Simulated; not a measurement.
## How little is enough? Convergence of the optics of KBr

Which mesh, basis and number of bands does the spectrum of KBr need?

Main program and level: unnamed code; DFT, PBE, plane-wave PAW, default files, scalar-relativistic, independent-particle optical response without local fields.

**1. Set-up**

The structure is cubic, space group Fm-3m (No. 225). The conventional cell has a = 6.600 Å, b = 6.600 Å, c = 6.600 Å, α = 90.00°, β = 90.00°, γ = 90.00°. Br has 6 K at 3.30 Å nearest. Nearest to K lie 6 Br at 3.30 Å. Farther neighbours and most contacts between anions are not listed.

**2. Ground state and bands**

The self-consistent density comes first; it also tells whether there is a gap, which decides the occupations and the need for a Drude term.

Contents of input.yaml:

```yaml
crystal:
  lattice:
    - [0.0, 3.3, 3.3]
    - [3.3, 0.0, 3.3]
    - [3.3, 3.3, 0.0]
  atoms:
    - { symbol: Br, position: [0.5, 0.5, 0.5] }
    - { symbol: K, position: [0.0, 0.0, 0.0] }
kpoints:
  mp_grid: { grid: [6, 6, 6] }
  band_path:
    path:
      - [[0.0, 0.0, 0.0], [0.5, 0.0, 0.5], [0.5, 0.25, 0.75], [0.375, 0.375, 0.75], [0.0, 0.0, 0.0], [0.5, 0.5, 0.5], [0.625, 0.25, 0.625], [0.5, 0.25, 0.75], [0.5, 0.5, 0.5], [0.375, 0.375, 0.75]]
      - [[0.625, 0.25, 0.625], [0.5, 0.0, 0.5]]
    npoints: 5
scf:
  occupations: { method: fermi_dirac, width: 0.05 }
  n_extra_bands: 6
hamiltonian:
  xc: pbe
  pseudopotentials: { kind: paw }
output:
  forces: true
  stress: true
  populations: true
  write_bands: true
```

Launch:

```bash
dft run input.yaml --threads 4 --pin off --max-ram 8192MiB --backend cpu --events-out ev --progress --plain --runs-dir out
```

What it wrote:

```text
[...]
Crystal: 2 atoms, lattice volume = 71.874 Å³
Basis set: ecut = 420 eV, 1411 PW (Γ), exchange–correlation on 64×64×64 points (8 copies of the dense FFT grid, shifted against one another)
Bands: 14, of which v1, the nominal top of the filled ones, is band 8 counted from 1 (7 counted from 0)
[...]
Space group: Fm-3m (ITA 225), of the structure as read, at distance tolerance 4.2e-5 Å
k-points: 16 of 216
[...]
preconditioner: auto → none  [insulator: Δε(μ)=4.426 eV  Ē_g=15.403 eV  σ=0.050 eV  W_gap=1.00  n_scr=14 (ndim 8)  ℏωp=16.4 eV  f_vac=0.056  D(μ)=0.00/eV (n_scr^D=0)  ε∞_Penn≈2.1]
[...]
SCF 1 converged in 6 iterations: F = -4324.496532 eV  dr2 = 1.00e-8
[...]
SCF converged after 6 iterations
Free energy (F): -4324.496532 eV
[...]
Fermi energy:    3.342497 eV
[...]
```

Run time: 0.42 s. Hardware: 4 threads of Intel Xeon 6975P-C (Granite Rapids), shared host; peak memory 0.38 GiB; 1.2 s of CPU time.

There is a gap, 4.44 eV on the path, so no carriers' term is needed. The cell is left with a pressure of 0.7 GPa, as it stands unrelaxed at this level.

**3. Spectrum**

The spectrum is a sum over vertical transitions between filled and empty bands at the fixed density, so many empty bands are needed.

input.yaml, the sections that differ from step 2:

```yaml
kpoints:
  mp_grid: { grid: [6, 6, 6] }
scf:
  occupations: { method: fixed }
output:
  optics:
    e_range: [0, 15]
    de: 0.05
    sigma: 0.15
    nscf_kmesh: { grid: [10, 10, 10] }
    bands: { spectra_wanted_up_to: 15 }
# crystal, hamiltonian: as in step 2
```

What it wrote:

```text
[...]
Crystal: 2 atoms, lattice volume = 71.874 Å³
Basis set: ecut = 420 eV, 1411 PW (Γ)
Bands: 12, of which v1, the nominal top of the filled ones, is band 8 counted from 1 (7 counted from 0)
[...]
k-points: 16 of 216
[...]
SCF 1 converged in 10 iterations: F = -4324.496606 eV  dr2 = 3.92e-15
[...]
SCF converged after 10 iterations
Free energy (F): -4324.496606 eV
[...]
Fermi energy:    1.069191 eV
[...]
(head of the table of spectra)
# eps_inf(xx yy zz) = 2.822552 2.822552 2.822552
# eps_inf_bands = all
# eps_inf_summed_bands(xx yy zz) = 2.807046 2.807046 2.807046
# eps_inf_completed(xx yy zz) = 2.822552 2.822552 2.822552
# k_sum = mesh_cells
# eps2_relative_error = 0.0026
# eps_inf_relative_error = 0.0042
# f_sum_n_eff(xx yy zz) = 12.937221 12.937221 12.937221 of n_electrons = 16.000000
# f_sum_n_eff_momentum_only(xx yy zz) = 13.486972 13.486972 13.486972
# n_bands = 30
# n_bands_set_by = photon_energy
# valid_up_to_ev = 22.765160
# evaluated_top_ev = 53.700000
# all_electron_strengths = true
# band_completion = completed
# lanczos_steps = 6
# wanted_up_to_ev = 15.000000
# change_inside_cells = 0.0003 (estimated)
```

The job ended after 3.2 s (4 threads; peak memory 0.69 GiB; 11 s of CPU time).

The Im ε, any direction by photon energy; read off at these points:

```tsv
photon energy (eV)	Im ε, any direction
4.00	0
4.50	0.193
5.00	0.608
5.50	0.843
6.00	1.14
6.50	2.95
7.00	4.91
7.50	3.78
8.00	2.51
8.50	1.90
9.00	4.06
9.25	5.06
9.50	3.93
10.00	3.25
10.50	2.01
11.00	1.01
11.50	0.650
12.00	0.915
12.40	1.11
12.50	1.07
13.00	0.582
13.50	0.233
14.00	0.365
14.40	2.06
14.50	1.83
15.00	2.02
```

**4. K-mesh of the sum at mesh points**

A plain sum over mesh points converges slowly, because sharp features of the joint density of states are sampled at few places.

input.yaml: that of step 3 with these lines changed.

```diff
@@ -20,3 +20,4 @@
     sigma: 0.15
-    nscf_kmesh: { grid: [10, 10, 10] }
+    nscf_kmesh: { grid: [4, 4, 4] }
+    kdotp_interpolation: "off"
     bands: { spectra_wanted_up_to: 15 }
```

The other runs of the series differ from it in this setting alone.

```tsv
k-mesh of the sum at mesh points	electronic dielectric constant ε∞, mean over x, y and z (by symmetry where fewer were run)	against the last (%)	curve against the last (%)	time	memory (GiB)
4×4×4	2.833	+0.38	43.5	0.87 s	0.36
5×5×5	2.825	+0.07	35.4	1.1 s	0.38
6×6×6	2.823	+0.02	24.3	1.1 s	0.38
9×9×9	2.823	-0.00	10.6	1.5 s	0.41
11×11×11	2.823	-0.00	8.5	2 s	0.45
15×15×15	2.823	+0.00	0.0	3.1 s	0.57
```

The curve's departure is the area between Im ε of a run and of the last, over the area under the last, as far as both reach. Times are for 4 threads of Intel Xeon 6975P-C (Granite Rapids), shared host.

The Im ε has structure finer than the step of the table below, so its rows give means over 0.5 eV, whole bins alone (the curve runs from 0 to 15 eV). Peaks (eV: height): 4×4×4 5.95: 4.47, 6.95: 7.69, 8.00: 5.04, 8.45: 3.82, 9.30: 6.85, 10.05: 3.63, 14.80: 3.63; 9×9×9 5.55: 1.44, 6.45: 3.09, 6.90: 5.74, 9.35: 4.88, 9.90: 3.99, 14.40: 2.00; 15×15×15 7.05: 5.20, 9.25: 4.95, 14.90: 2.15.

The runs together. The Im ε by photon energy; means over each step:

```tsv
photon energy (eV)	4×4×4	9×9×9	15×15×15
3.5	0	0	0
4.0	0.0280	0.00246	6.5e-4
4.5	0.622	0.170	0.202
5.0	0.00115	0.565	0.610
5.5	0.307	1.02	0.859
6.0	3.67	1.17	1.26
6.5	1.03	2.68	2.96
7.0	5.16	4.92	4.60
7.5	2.43	3.72	3.73
8.0	3.53	2.50	2.49
8.5	2.37	2.00	2.08
9.0	3.53	4.04	4.00
9.5	4.41	4.10	4.13
10.0	3.35	3.22	3.22
10.5	2.03	2.01	2.00
11.0	0.559	0.985	0.994
11.5	0.714	0.691	0.651
12.0	1.13	0.914	0.914
12.5	0.845	0.971	0.983
13.0	0.793	0.579	0.578
13.5	0.219	0.265	0.254
14.0	0.462	0.600	0.598
14.5	1.35	1.87	1.82
```

Even the cheapest run, 4×4×4, lies within 1 % of the last. The curve still moves by 8 % between the last two runs.

**5. K-mesh with k·p interpolation**

Interpolation inside the mesh's cells should converge on much coarser meshes.

input.yaml: that of step 4 with these lines changed.

```diff
@@ -21,3 +21,2 @@
     nscf_kmesh: { grid: [4, 4, 4] }
-    kdotp_interpolation: "off"
     bands: { spectra_wanted_up_to: 15 }
```

The other runs of the series differ from it in this setting alone.

```tsv
k-mesh with k·p interpolation	electronic dielectric constant ε∞, mean over x, y and z (by symmetry where fewer were run)	against the last (%)	main peak (eV)	curve against the last (%)	time	memory (GiB)
4×4×4	2.823	+0.03	9.24	0.2	1.4 s	0.54
6×6×6	2.823	+0.01	9.24	0.0	1.9 s	0.59
10×10×10	2.823	+0.00	9.24	0.1	3.2 s	0.69
12×12×12	2.823	+0.00	9.24	0.0	4.2 s	0.77
```

Times are for 4 threads of Intel Xeon 6975P-C (Granite Rapids), shared host.

The runs together. Table of Im ε by photon energy; read off at these points:

```tsv
photon energy (eV)	4×4×4	10×10×10	12×12×12
4.00	0	0	0
4.50	0.193	0.193	0.193
5.00	0.609	0.608	0.608
5.50	0.845	0.843	0.844
6.00	1.14	1.14	1.14
6.50	2.95	2.95	2.95
7.00	4.91	4.91	4.91
7.50	3.78	3.78	3.78
8.00	2.51	2.51	2.51
8.50	1.91	1.90	1.90
9.00	4.06	4.06	4.06
9.25	5.06	5.06	5.06
9.50	3.93	3.93	3.94
10.00	3.26	3.25	3.26
10.50	2.02	2.01	2.01
11.00	1.02	1.01	1.01
11.50	0.651	0.650	0.648
12.00	0.914	0.915	0.917
12.40	1.11	1.11	1.11
12.50	1.07	1.07	1.07
13.00	0.581	0.582	0.582
13.50	0.232	0.233	0.233
14.00	0.367	0.365	0.364
14.40	2.06	2.06	2.06
14.50	1.83	1.83	1.83
15.00	2.01	2.02	2.02
```

Even the cheapest run, 4×4×4, lies within 1 % of the last. The whole curve is within 5 % from 4×4×4 on.

**6. Number of bands**

Each empty band adds transitions at higher energy and a little to the static response.

input.yaml: that of step 5 with these lines changed.

```diff
@@ -20,3 +20,3 @@
     sigma: 0.15
-    nscf_kmesh: { grid: [4, 4, 4] }
-    bands: { spectra_wanted_up_to: 15 }
+    nscf_kmesh: { grid: [10, 10, 10] }
+    bands: { spectra_wanted_up_to: 6 }
```

The other runs of the series differ from it in this setting alone.

```tsv
number of bands	ε∞ from the summed bands alone	against the last (%)	time	memory (GiB)
16 bands	2.573	-8.74	2.5 s	0.53
21 bands	2.765	-1.94	2.7 s	0.61
30 bands	2.807	-0.44	3.2 s	0.69
50 bands	2.818	-0.07	3.6 s	0.78
75 bands	2.82	+0.00	4.8 s	0.87
```

Times are for 4 threads of Intel Xeon 6975P-C (Granite Rapids), shared host.

The runs together. Table of Im ε, 16 bands = 30 bands = 75 bands by photon energy; read off at these points:

```tsv
photon energy (eV)	Im ε, 16 bands = 30 bands = 75 bands
4.000	0
4.250	0.00618
4.500	0.193
4.750	0.456
5.000	0.608
5.250	0.730
5.500	0.844
5.750	0.967
6.000	1.14
6.250	1.93
6.500	2.95
6.750	3.95
7.000	4.91
7.050	4.93
7.250	4.61
```

From 30 bands on, the result stays within 1 % of the last run, at 66 % of its time. With the program's estimate for the higher bands added, the runs give 2.823 to 2.824, so the estimate removes most of this error.

**7. Basis size**

The basis has to describe filled and empty states alike.

input.yaml: that of step 6 with these lines changed.

```diff
@@ -15,2 +15,4 @@
   pseudopotentials: { kind: paw }
+basis:
+  ecutwfc: 230.0
 output:
@@ -21,2 +23,2 @@
     nscf_kmesh: { grid: [10, 10, 10] }
-    bands: { spectra_wanted_up_to: 6 }
+    bands: { spectra_wanted_up_to: 15 }
```

The other runs of the series differ from it in this setting alone.

```tsv
basis size	electronic dielectric constant ε∞, mean over x, y and z (by symmetry where fewer were run)	against the last (%)	main peak (eV)	curve against the last (%)	time	memory (GiB)
230 eV	2.801	-0.77	9.32	8.3	1.9 s	0.59
290 eV	2.819	-0.13	9.25	1.2	2.3 s	0.64
360 eV	2.823	-0.01	9.24	0.1	2.7 s	0.67
420 eV	2.823	-0.00	9.24	0.0	3.2 s	0.69
520 eV	2.823	-0.00	9.24	0.0	3.9 s	0.74
670 eV	2.823	+0.00	9.24	0.0	5.4 s	0.81
```

Times are for 4 threads of Intel Xeon 6975P-C (Granite Rapids), shared host.

Even the cheapest run, 230 eV, lies within 1 % of the last. The whole curve is within 5 % from 290 eV on.

**8. K-mesh of the static perturbation run**

This series holds local fields and the functional's kernel, unlike the sums above. Perturbation theory needs no empty bands, but the field response converges with the mesh more slowly than the energy.

input.yaml, the sections that differ from step 7:

```yaml
kpoints:
  mp_grid: { grid: [3, 3, 3] }
dielectric:
  field_mesh: kpoints
# crystal, scf, hamiltonian: as in step 7
# basis: removed
# output: removed
```

The other runs of the series differ from it in this setting alone.

```tsv
k-mesh of the static perturbation run	electronic dielectric constant ε∞, mean over x, y and z (by symmetry where fewer were run)	against the last (%)	time	memory (GiB)
3×3×3	2.524	-1.12	0.55 s	0.41
4×4×4	2.546	-0.25	0.72 s	0.42
6×6×6	2.553	-0.01	1.2 s	0.45
8×8×8	2.553	+0.00	2 s	0.52
```

Times are for 4 threads of Intel Xeon 6975P-C (Granite Rapids), shared host.

From 4×4×4 on, the result stays within 1 % of the last run, at 36 % of its time.

**9. Summary of results**

| Quantity | Value |
| --- | --- |
| k-mesh of the sum at mesh points | 4×4×4 (2.833, 0.87 s) |
| k-mesh with k·p interpolation | 4×4×4 (2.823, 1.4 s) |
| number of bands | 30 bands (2.807, 3.2 s) |
| basis size | 230 eV (2.801, 1.9 s) |
| k-mesh of the static perturbation run | 4×4×4 (2.546, 0.72 s) |

Settings that hold the static response within 1 %: number of bands (summed bands alone): 30 bands; k-mesh of the static perturbation run: 4×4×4; basis size: 230 eV; k-mesh of the sum at mesh points: 4×4×4; k-mesh with k·p interpolation: 4×4×4. The static response is most sensitive to the number of bands (summed bands alone), where the cheapest run is off by 8.7 %. For the whole curve within 5 %: k-mesh with k·p interpolation: 4×4×4; basis size: 290 eV. Converging each setting alone doesn't prove that they hold together. Convergence concerns the numerics only. In the base spectrum excitons and phonon-assisted transitions are missing, and so are local fields; PBE gaps are as a rule too small, which pulls the onset down and ε∞ up. In the base run ε includes the program's bounded estimate of what the bands above those summed add.

[Logs are printed without paths, hosts, clocks, repeated set-up lines and the standing remarks that a program may print on its own settings, such as how far it seeks lower states.]

[Hosts, paths, dates, database ids (printed as entryN), source tags and the programs' standing remarks are cut or masked in the printed files.]
